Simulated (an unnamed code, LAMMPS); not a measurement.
**Glassy 62GeO2-38BaO (mol %) (76 atoms): support functions against a reference**

Wanted: errors and times of a linear-scaling basis for glassy 62GeO2-38BaO (mol %) (76 atoms). A setting counts as converged where the r.m.s. difference of forces stays under 1 % of the r.m.s. force.

Main program and level: unnamed code; Kohn-Sham DFT, PBE, PAW (set soft_2), plane waves.

## (1) Set-up

The cell holds 76 atoms: 18 Ge, 11 Ba and 47 O. Its edges and angles: a = 10.830 Å, b = 10.830 Å, c = 10.830 Å, α = 90.0°, β = 90.0°, γ = 90.0°. 76 atoms (18 Ge, 11 Ba, 47 O) placed at random at 4.59 g/cm³, melted at 4000 K for 10 ps at fixed volume with the Morse and Coulomb pair potential with partial charges (Pedone, Malavasi, Menziani, Cormack and Segre, J. Phys. Chem. B 110, 11780 (2006)). Quenched from 4000 K to 300 K at 20 K/ps and fixed volume, held 10 ps at zero pressure, then minimised at fixed cell.

Limits known from the start: The quench rate of 20 K/ps is orders of magnitude faster than experiment, which tends to freeze in extra defects. The network of bonds at the start is that of the classical potential that made the cell, and needn't be the one that DFT or experiment would give. The Brillouin zone is sampled at Γ only, in a cell whose shortest periodic width is 11 Å. Spin–orbit coupling is left out, which matters for the levels of the heavy elements.

## (2) The classical run that made the cell

A classical potential supplies the starting structure, since it reaches far longer times than DFT.

This step: classical MD, Morse and Coulomb pair potential with partial charges (Pedone, Malavasi, Menziani, Cormack and Segre, J. Phys. Chem. B 110, 11780 (2006)) (LAMMPS 22 Jul 2025 - Update 4).

in.lmp

```
# melt-quench of Ge18Ba11O47
units metal
atom_style charge
boundary p p p
region box block 0 10.8869 0 10.8869 0 10.8869
create_box 3 box
mass 1 72.6300   # Ge
mass 2 137.3270   # Ba
mass 3 15.9990   # O
create_atoms 1 random 18 602735 NULL overlap 1.5 maxtry 2000
create_atoms 2 random 11 602742 NULL overlap 1.5 maxtry 2000
create_atoms 3 random 47 602749 NULL overlap 1.5 maxtry 2000
pair_style hybrid/overlay pedone 5.5 coul/long 8.0
pair_coeff * * coul/long
pair_coeff 1 3 pedone 0.158118 2.294230 2.261313 5   # Ge-O
pair_coeff 2 3 pedone 0.065011 1.547596 3.393410 5   # Ba-O
pair_coeff 3 3 pedone 0.042395 1.379316 3.618701 22   # O-O
set type 1 charge 2.4
set type 2 charge 1.2
set type 3 charge -1.2
kspace_style pppm 1.0e-4
neigh_modify delay 0 every 1 check yes
thermo_style custom step time temp pe press density
thermo_modify norm yes
timestep 0.002
thermo 100
min_style cg
minimize 1e-4 1e-4 200 2000
reset_timestep 0
velocity all create 4000 602736 mom yes dist gaussian
fix lim all nve/limit 0.05
fix lan all langevin 4000 4000 0.2 602737 zero yes
thermo 500
run 1000 post no
# [... 10 lines left out ...]
thermo 1666
fix md all npt temp 300 300 0.2 iso 0 0 2
run 5000 post no
unfix md
thermo 100
min_style cg
minimize 0 1e-3 2000 20000
write_dump all custom glass.dump id type xs ys zs modify sort id
```

Run with:

```sh
$ lmp -in in.lmp -log none -nocite
```

Numbers of over 12 decimals in the logs are rounded to 6 here.

Log:

```text
LAMMPS (22 Jul 2025 - Update 4)
Created orthogonal box = (0 0 0) to (10.8869 10.8869 10.8869)
Created 18 atoms
Created 11 atoms
Created 47 atoms
PPPM initialization ...
  G vector (1/distance) = 0.38254154
  grid = 12 12 12
  estimated relative force accuracy = 5.1170246e-05
   Step          Time           Temp          PotEng         Press         Density
         0   0              0             -4.447761       471128.34      4.5940021
        87   0.174          0             -13.526454     -13068.906      4.5940021
Minimization stats:
  Stopping criterion = energy tolerance
[... 37 lines left out ...]
    103292   206.584        269.40476     -13.62986      -3089.702       4.6054829
    103500   207            309.22718     -13.630432      1851.6592      4.6669562
   Step          Time           Temp          PotEng         Press         Density
    103500   207            309.22718     -13.630431      1852.0066      4.6669562
    103523   207.046        309.22718     -13.669412     -1273.3306      4.6669562
Minimization stats:
  Stopping criterion = linesearch alpha is zero
  Energy initial, next-to-last, final =
     -13.6304313378139  -13.6694116777817  -13.6694116777817
  Force two-norm initial, final = 10.740483 0.4178856
  Iterations, force evaluations = 23 79
```

## (3) Plane-wave single point

This run is the reference for what follows, at a cutoff of 420 eV.

input.yaml

```yaml
crystal:
  lattice:
    - [10.82987, 0.0, 0.0]
    - [0.0, 10.82987, 0.0]
    - [0.0, 0.0, 10.82987]
  atoms:
    - { symbol: Ge, position: [0.84768, 0.7882, 0.73106] }
    - { symbol: Ge, position: [0.48634, 0.32092, 0.27579] }
    - { symbol: Ge, position: [0.36754, 0.8396, 0.23519] }
    - { symbol: Ge, position: [0.75504, 0.16132, 0.40676] }
    - { symbol: Ge, position: [0.36042, 0.30822, 0.55273] }
    - { symbol: Ge, position: [0.49139, 0.02272, 0.46376] }
    - { symbol: Ge, position: [0.37575, 0.73393, 0.8452] }
    - { symbol: Ge, position: [0.44878, 0.58264, 0.11329] }
    - { symbol: Ge, position: [0.11185, 0.90701, 0.8599] }
    - { symbol: Ge, position: [0.14054, 0.81226, 0.43824] }
    - { symbol: Ge, position: [0.86488, 0.22206, 0.11386] }
    - { symbol: Ge, position: [0.73596, 0.70143, 0.99921] }
    - { symbol: Ge, position: [0.05681, 0.08694, 0.44124] }
    - { symbol: Ge, position: [0.57592, 0.94152, 0.74412] }
    - { symbol: Ge, position: [0.18734, 0.21301, 0.80023] }
    - { symbol: Ge, position: [0.22538, 0.58692, 0.64936] }
    - { symbol: Ge, position: [0.66321, 0.37791, 0.60793] }
    - { symbol: Ge, position: [0.87285, 0.68125, 0.43798] }
    - { symbol: Ba, position: [0.83607, 0.12946, 0.77887] }
    - { symbol: Ba, position: [0.11456, 0.64147, 0.06022] }
    - { symbol: Ba, position: [0.91822, 0.45094, 0.90166] }
    - { symbol: Ba, position: [0.90281, 0.90577, 0.18719] }
    - { symbol: Ba, position: [0.51079, 0.32846, 0.90499] }
    - { symbol: Ba, position: [0.51539, 0.66644, 0.47256] }
    - { symbol: Ba, position: [0.20527, 0.10822, 0.09515] }
    - { symbol: Ba, position: [0.14856, 0.40708, 0.30613] }
    - { symbol: Ba, position: [0.96989, 0.40397, 0.5912] }
    - { symbol: Ba, position: [0.57932, 0.0476, 0.07572] }
    - { symbol: Ba, position: [0.75671, 0.48382, 0.24078] }
    - { symbol: O, position: [0.4144, 0.15666, 0.48904] }
    - { symbol: O, position: [0.13104, 0.95732, 0.50277] }
    - { symbol: O, position: [0.42729, 0.20604, 0.19001] }
    - { symbol: O, position: [0.99127, 0.78354, 0.39408] }
    - { symbol: O, position: [0.50686, 0.35808, 0.62024] }
    - { symbol: O, position: [0.19127, 0.69817, 0.53743] }
    - { symbol: O, position: [0.86808, 0.71093, 0.59526] }
    - { symbol: O, position: [0.45557, 0.70832, 0.21875] }
    - { symbol: O, position: [0.43158, 0.92696, 0.35279] }
    - { symbol: O, position: [0.3624, 0.6387, 0.71525] }
    - { symbol: O, position: [0.58235, 0.07969, 0.81538] }
    - { symbol: O, position: [0.62864, 0.27957, 0.3359] }
    - { symbol: O, position: [0.86172, 0.64142, 0.0757] }
    - { symbol: O, position: [0.4992, 0.829, 0.82396] }
    - { symbol: O, position: [0.50495, 0.94158, 0.60096] }
    - { symbol: O, position: [0.07793, 0.87498, 0.00857] }
    - { symbol: O, position: [0.92217, 0.11474, 0.01838] }
    - { symbol: O, position: [0.29844, 0.53231, 0.16402] }
    - { symbol: O, position: [0.38195, 0.64003, 0.9706] }
    - { symbol: O, position: [0.25494, 0.28027, 0.9247] }
    - { symbol: O, position: [0.72788, 0.89463, 0.71758] }
    - { symbol: O, position: [0.64232, 0.04938, 0.42108] }
    - { symbol: O, position: [0.74448, 0.25616, 0.54171] }
    - { symbol: O, position: [0.8985, 0.08873, 0.46999] }
    - { symbol: O, position: [0.94381, 0.54523, 0.3983] }
    - { symbol: O, position: [0.60965, 0.61272, 0.0345] }
    - { symbol: O, position: [0.36314, 0.91154, 0.09951] }
    - { symbol: O, position: [0.04227, 0.26896, 0.7762] }
    - { symbol: O, position: [0.51517, 0.44641, 0.18033] }
    - { symbol: O, position: [0.39406, 0.36945, 0.3954] }
    - { symbol: O, position: [0.07816, 0.06088, 0.28894] }
    - { symbol: O, position: [0.28948, 0.23711, 0.68289] }
    - { symbol: O, position: [0.73082, 0.38584, 0.74945] }
    - { symbol: O, position: [0.81867, 0.16204, 0.25461] }
    - { symbol: O, position: [0.10634, 0.56828, 0.749] }
    - { symbol: O, position: [0.26004, 0.45137, 0.57647] }
    - { symbol: O, position: [0.23037, 0.80072, 0.3073] }
    - { symbol: O, position: [0.23704, 0.81125, 0.83204] }
    - { symbol: O, position: [0.16021, 0.05605, 0.83137] }
    - { symbol: O, position: [0.79338, 0.69304, 0.8471] }
    - { symbol: O, position: [0.97924, 0.86733, 0.77604] }
    - { symbol: O, position: [0.73399, 0.27741, 0.04451] }
    - { symbol: O, position: [0.9618, 0.34367, 0.13664] }
    - { symbol: O, position: [0.71685, 0.85245, 0.03002] }
    - { symbol: O, position: [0.10732, 0.23035, 0.47348] }
    - { symbol: O, position: [0.74673, 0.71989, 0.35684] }
    - { symbol: O, position: [0.6969, 0.50306, 0.52072] }
kpoints:
  mp_grid: { grid: [1, 1, 1] }
hamiltonian:
  xc: pbe
scf:
  occupations: { method: fixed }
output:
  forces: true
  stress: true
  populations: intrinsic
  dos:
    method: { smearing: { sigma: 0.15 } }
    de: 0.1
    projected: { site_lists: { Ba: [Ba], Ge: [Ge], O: [O] } }
  eigenvalues: true
  write_density: true
  write_potential: true
  volumetric_format: npy
  elf: true
```

Run with:

```sh
$ dft run input.yaml --threads 4 --pin off --max-ram 8192MiB --backend cpu --events-out ev --progress --plain --runs-dir out
```

Log:

```text
Engine: dft, aarch64-unknown-linux-gnu
Pseudopotentials: kind: paw
Pseudopotential: Ge, paw, valence charge 14, recommended cutoff 420 eV (normal), Ge.paw
Pseudopotential: Ba, paw, valence charge 10, recommended cutoff 420 eV (normal), Ba.paw
Pseudopotential: O, paw, valence charge 6, recommended cutoff 420 eV (normal), O.paw
[... 5 lines on functional and potentials left out ...]
Crystal: 76 atoms, lattice volume = 1270.193 Å³
Basis set: ecut = 420 eV, 24837 PW (Γ), exchange–correlation on 150×150×150 points (8 copies of the dense FFT grid, shifted against one another)
Bands: 398, of which v1, the nominal top of the filled ones, is band 322 counted from 1 (321 counted from 0)
Symmetry: 1 space group operations
Space group: P1 (ITA 1), of the structure as read, at distance tolerance 1.1e-4 Å
k-points: 1
[... 7 lines on functional and potentials left out ...]
Initial density: superposition of atomic densities (neutral atoms: chi_scale 0, normalization atom), corrected by the library's trained network
Initial wavefunctions: pseudopotential atomic-orbital guess
Functional: x = pbe(κ = 0.804, μ = 0.219515), c = pbe(β = 0.066725)
SCF iter   1: F=—  HF=-169451.004410 eV  |F-HF|=—  |Δ(HF+E_count)|=         —  Δρ=2.49e-3  dr2=7.93e-2  ethr=1.77e-3  ⟨swp⟩=5.0  Hψ=1440  notcnv=0  defer=74
preconditioner: auto → Resta (q_TF=auto, 2.436 Å⁻¹)  ε∞=3.0  [insulator: Δε(μ)=2.223 eV  Ē_g=18.686 eV  n_scr=304 (ndim 8)  ℏωp=26.4 eV  f_vac=0.138  ε∞_Penn≈3.0]
SCF iter   2: F=—  HF=-169451.009488 eV  |F-HF|=—  |Δ(HF+E_count)|=   5.08e-3  Δρ=1.42e-3  dr2=1.66e-2  ethr=1.23e-5  ⟨swp⟩=3.0  Hψ=777  notcnv=0  defer=74
SCF iter   3: F=—  HF=-169451.011506 eV  |F-HF|=—  |Δ(HF+E_count)|=   2.02e-3  Δρ=6.14e-4  dr2=4.43e-3  ethr=2.58e-6  ⟨swp⟩=2.0  Hψ=523  notcnv=0  defer=74
SCF iter   4: F=—  HF=-169451.013537 eV  |F-HF|=—  |Δ(HF+E_count)|=   2.03e-3  Δρ=1.76e-4  dr2=4.01e-4  ethr=6.88e-7  ⟨swp⟩=2.0  Hψ=510  notcnv=0  defer=74
SCF iter   5: F=—  HF=-169451.013684 eV  |F-HF|=—  |Δ(HF+E_count)|=   1.46e-4  Δρ=9.02e-5  dr2=1.06e-4  ethr=6.23e-8  ⟨swp⟩=2.0  Hψ=546  notcnv=0  defer=74
SCF iter   6: F=—  HF=-169451.013751 eV  |F-HF|=—  |Δ(HF+E_count)|=   6.70e-5  Δρ=3.89e-5  dr2=2.26e-5  ethr=1.64e-8  ⟨swp⟩=2.0  Hψ=508  notcnv=0  defer=69
SCF iter   7: F=—  HF=-169451.011949 eV  |F-HF|=—  |Δ(HF+E_count)|=   1.80e-3  Δρ=1.86e-5  dr2=4.48e-6  ethr=3.52e-9  ⟨swp⟩=2.0  Hψ=718  notcnv=0  defer=69
SCF iter   8: F=—  HF=-169451.011951 eV  |F-HF|=—  |Δ(HF+E_count)|=   1.52e-6  Δρ=6.59e-6  dr2=6.30e-7  ethr=6.96e-10  ⟨swp⟩=2.0  Hψ=527  notcnv=0  defer=69
SCF iter   9: F=—  HF=-169451.011951 eV  |F-HF|=—  |Δ(HF+E_count)|=   6.82e-7  Δρ=3.21e-6  dr2=1.23e-7  ethr=9.78e-11  ⟨swp⟩=2.0  Hψ=629  notcnv=0  defer=69
SCF iter  10: F=-169451.011952 eV  HF=-169451.011952 eV  |F-HF|=1.13e-8  |Δ(HF+E_count)|=   4.05e-8  Δρ=1.10e-6  dr2=1.62e-8  ethr=1.55e-11  ⟨swp⟩=21.0  Hψ=3828  notcnv=0
SCF 1 converged in 10 iterations: F = -169451.011952 eV  dr2 = 1.62e-8
  greatest PAW one-centre occupation: 0.999 electrons in one spin orbital (limit 2), on the Ge atom at site 7 (counted from 0), in its partial waves of l = 2
SCF converged after 10 iterations
Free energy (F): -169451.011952 eV
Harris-Foulkes:  -169451.011952 eV  (|F-HF|=1.13e-8)
Internal energy: -169451.011952 eV  (E = F + TS)
E sigma→0 (E₀):  -169451.011952 eV
Fermi energy:    6.012224 eV
--- Per-component energies (eV) ---
  E_band       = -4331.783874
  E_kinetic    = 12152.548151
  E_local      = -82799.337806  (includes V_loc(G=0)·N_el)
  E_nonlocal   = 10572.910337
  E_hartree    = 35370.031569
  E_xc         = -6674.384639
  E_vxc        = -7081.069158  (∫ρ·V_xc dr)
  E_paw        = -101408.290712  (= ΣΔE_a)
  E_vpaw       = -7917.015997  (= ΣTr[D̂ρ^β])
  E_aug_tail   = 0.122819  (compensation charges beyond the density's cutoff)
  E_ewald      = -36664.611672
  E_smearing   = -0.000000  (= −TS)
  E_closure    = -0.000000  (closes the sum)
  Σ components = -169451.011952   (vs F -169451.011952, Δ=0.00e0)
--- Forces (eV/Å), atoms counted from 1 ---
  atom   1  Ge    -0.23864022    -0.20758014     0.24198058
  atom   2  Ge     0.84765492    -1.79211965     1.03874700
  atom   3  Ge    -0.27641497     0.39091025    -0.14213721
  atom   4  Ge    -0.19949615     1.10109578    -0.28343274
  atom   5  Ge     1.05947150    -0.72319340    -0.08391442
  atom   6  Ge    -0.02075440     2.03498162     0.59666070
  atom   7  Ge    -0.48552446     0.50208022    -0.60231418
  atom   8  Ge    -0.58675499     0.63283882     0.17175162
  atom   9  Ge     0.08225338    -0.19667978    -0.15448726
  atom  10  Ge    -0.15392897     0.65250859     0.94258825
  atom  11  Ge    -0.11169141     0.22585209    -0.02727628
  atom  12  Ge    -0.37650178     1.18100795     0.23610253
  atom  13  Ge    -0.20889557    -0.01218492    -1.09720741
  atom  14  Ge    -0.24172377     0.32579929    -0.56530179
[...]
atom  75  O     -1.82675685     0.24755183    -0.86208012
  atom  76  O     -0.13568612     2.06472942    -1.27561185
  max |Σ_I F_I| component: 7.13e-5 eV/Å
--- Stress (GPa, compression-positive) ---
        4.054016       0.283864       0.571694
        0.283864       6.860067       0.078182
        0.571694       0.078182       6.599124
  P = ⅓ Tr σ = 5.8377 GPa (58.377 kbar)
--- Band table (eV) ---
  k-point 0: bands = ["-20.8745", "-20.8547", "-20.8484", "-20.6245", [... 382 levels ...], "13.3481", "13.3800", "13.4417", "13.4847", "13.5317", "13.5612", "13.6101", "13.7031", "13.7119", "13.7777", "13.7807", "13.8387"]
--- intrinsic populations: 76 sites ---
  site symbol       q [e]
     0     Ge     12.4155
     1     Ge     12.5411
     2     Ge     12.5211
[...]
75      O      7.1290
  spilling = -0.000000 (of n_electrons = 644.000000)
```

It took 34 s on 4 threads of Arm Neoverse V1, shared host; peak memory 1.7 GiB.

Numbers from this run:

```
free energy                                      : -169451.0120 eV
free energy per atom                             : -2229.6186 eV/atom
SCF cycles                                       : 10
pressure                                         : 5.838 GPa
r.m.s. force component                           : 1.067 eV/Å
longest force                                    : 3.256 eV/Å
Fermi energy                                     : 6.012 eV
gap (highest filled to lowest empty level) : 2.175 eV
```

The r.m.s. force component of 1.1 eV/Å sets the scale for the differences below.

## (4) Support functions low

With localised support functions most steps grow linearly with size, though the diagonalisation grows faster unless the density matrix is cut; this run measures error and cost at this size.

This step: Kohn-Sham DFT, PBE, PAW (set soft_2), localised support functions (low) (unnamed code).

input.yaml, the sections that differ from step 3:

```yaml
scf:
  occupations: { method: fixed }
  eigensolver: { kind: { support_functions: { accuracy: low } } }
  max_iter: 150
output:
  forces: true
  eigenvalues: true
# crystal, kpoints, hamiltonian: as in step 3
```

Log:

```text
Warning: scf.eigensolver.kind.support_functions: disabling space-group detection — the functions' gradient is summed over unrotated k-points, so no spatial operation reduces the k-mesh or symmetrises the density; time reversal is kept, so that k and −k are solved as one point where they differ and the mesh holds both, and exact exchange and, on two spinor components, a DFT+U term hold to it where the run has them: [...]
settings of this run that can trade accuracy for cost: scf.eigensolver.kind.support_functions; scf.eigensolver.kind.support_functions.accuracy: low [...]
[...]
Crystal: 76 atoms, lattice volume = 1270.193 Å³
Basis set: ecut = 420 eV, 24837 PW (Γ), exchange–correlation on 150×150×150 points (8 copies of the dense FFT grid, shifted against one another)
Bands: 387, of which v1, the nominal top of the filled ones, is band 322 counted from 1 (321 counted from 0)
Symmetry: 1 space group operations
k-points: 1
[...]
SCF iter   1: F=—  HF=-169445.200738 eV  |F-HF|=—  |Δ(HF+E_count)|=         —  Δρ=9.72e-2  dr2=2.81e2  ethr=1.00e-1
[...]
SCF iter  13: F=—  HF=-169451.492072 eV  |F-HF|=—  |Δ(HF+E_count)|=   3.01e-3  Δρ=2.71e-5  dr2=1.71e-5  ethr=1.47e-8  κ⁻¹=5.4e-6(r=7)
SCF iter  14: F=-169451.494590 eV  HF=-169451.494591 eV  |F-HF|=1.28e-6  |Δ(HF+E_count)|=   2.52e-3  Δρ=1.35e-5  dr2=4.45e-6  ethr=2.65e-9
SCF 1 converged in 14 iterations: F = -169451.534919 eV  dr2 = 4.45e-6
[...]
SCF converged after 14 iterations
Stability not checked: this state was not tested for a lower state beside it, because the mixer in use, unlike msr1, does not test its closes by its own steps (another_mixer; see scf.mixing.algorithm and scf.lower_state_search)
Free energy (F): -169451.534919 eV
[...]
Internal energy: -169451.534919 eV  (E = F + TS)
E sigma→0 (E₀):  -169451.534919 eV
Fermi energy:    6.013276 eV
[...]
Σ components = -169451.534919   (vs F -169451.534919, Δ=0.00e0)
--- Forces (eV/Å), atoms counted from 1 ---
  atom   1  Ge    -0.24087054    -0.20539443     0.24360028
  atom   2  Ge     0.85168399    -1.78753991     1.04105302
  atom   3  Ge    -0.27410827     0.38695161    -0.13154799
  atom   4  Ge    -0.20061209     1.09642570    -0.28230669
[...]
atom  76  O     -0.13848481     2.05464923    -1.26967934
  max |Σ_I F_I| component: 4.85e-3 eV/Å
--- Band table (eV) ---
[...]
```

Run time: 2.5 min. Hardware: 4 threads; peak memory 3.6 GiB; 9.6 min of CPU time.

The program notes that the band table was not solved further than the SCF left it and it switched symmetry off.

Keys that differ from the reference: support_functions.accuracy = "low" and scf.max_iter = 150.

Forces differ from the reference by 5.0 meV/Å r.m.s., 0.47 % of their size, within a tolerance of 1 %; the energy by -6.9 meV/atom. It took 2.5 min and 14 cycles; the reference's time can't be set against it, since the two runs asked for unlike analyses.

(Continued in part 2 of 3.)

[Logs are printed without paths, hosts, clocks, repeated set-up lines and the standing remarks that a program may print on its own settings, such as how far it seeks lower states.]

[Hosts, paths, dates, database ids (printed as entryN), source tags and the programs' standing remarks are cut or masked in the printed files.]
